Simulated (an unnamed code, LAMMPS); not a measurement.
# Settings and their price: glassy 63SiO2-22Al2O3-15ZnO (mol %) (89 atoms)

Density of this cell: 2.93 g/cm³. The cell holds 89 atoms: 17 Si, 12 Al, 4 Zn and 56 O. Cell: a = 10.358 Å, b = 10.358 Å, c = 10.358 Å, α = 90.0°, β = 90.0°, γ = 90.0°. 89 atoms (17 Si, 12 Al, 4 Zn, 56 O) placed at random at 2.7 g/cm³, melted at 4000 K for 10 ps at fixed volume with the Morse and Coulomb pair potential with partial charges (Pedone, Malavasi, Menziani, Cormack and Segre, J. Phys. Chem. B 110, 11780 (2006)). Quenched from 4000 K to 300 K at 20 K/ps and fixed volume, held 10 ps at zero pressure, then minimised at fixed cell.

Geometry: as built.

Reference run: Kohn-Sham DFT, PBE, PAW (set soft_2), plane waves (unnamed code), cutoff 420 eV, Γ point, fermi-dirac smearing of 0.025 eV.

- r.m.s. force component: 0.7704 eV/Å
- pressure: 7.719 GPa
- gap (highest filled to lowest empty level): 2.591 eV
- SCF cycles: 10
- time: 17 s on 4 threads of Arm Neoverse V1, shared host

Q: Estimate how much each variant changes the results, and its time and memory.
- functional HSE06
- functional r2SCAN (500 eV)
- functional LDA
- functional PBE0
- functional PBEsol
- functional B3LYP

Differences are against the plane-wave reference (Kohn-Sham DFT, PBE, PAW (set soft_2), plane waves), whose r.m.s. force component is 0.770 eV/Å. Times are for 4 threads of Arm Neoverse V1, shared host. The reference's time includes grids, which some other runs skip.

```
                       run  Δ force, r.m.s. (meV/Å)  share of r.m.s. force (%)  Δ pressure (GPa)  Δ gap (eV)  cycles     time  host memory (GiB)
                 reference                        -                          -                 -           -      10     17 s                1.4
          functional HSE06                      140                       18.2             -5.04        1.76      18  3.9 min                3.2
functional r2SCAN (500 eV)                      107                       13.9             -5.13       0.541      11     51 s                3.0
            functional LDA                      143                       18.5             -8.03      -0.124      11     18 s                1.3
           functional PBE0                      141                       18.3             -5.17        2.53      18  4.1 min                3.2
         functional PBEsol                     52.4                       6.80             -3.35     -0.0319      10     17 s                1.4
          functional B3LYP                      136                       17.7             -3.09        1.97      16  3.8 min                3.2
```

Among the changes of functional, dispersion, potentials or spin set against this reference, functional LDA moves the forces most, by 143 meV/Å r.m.s. (19 %). The gap changes by +1.76 eV with HSE06. 

[Logs are printed without paths, hosts, clocks, repeated set-up lines and the standing remarks that a program may print on its own settings, such as how far it seeks lower states.]

[Hosts, paths, dates, database ids (printed as entryN), source tags and the programs' standing remarks are cut or masked in the printed files.]
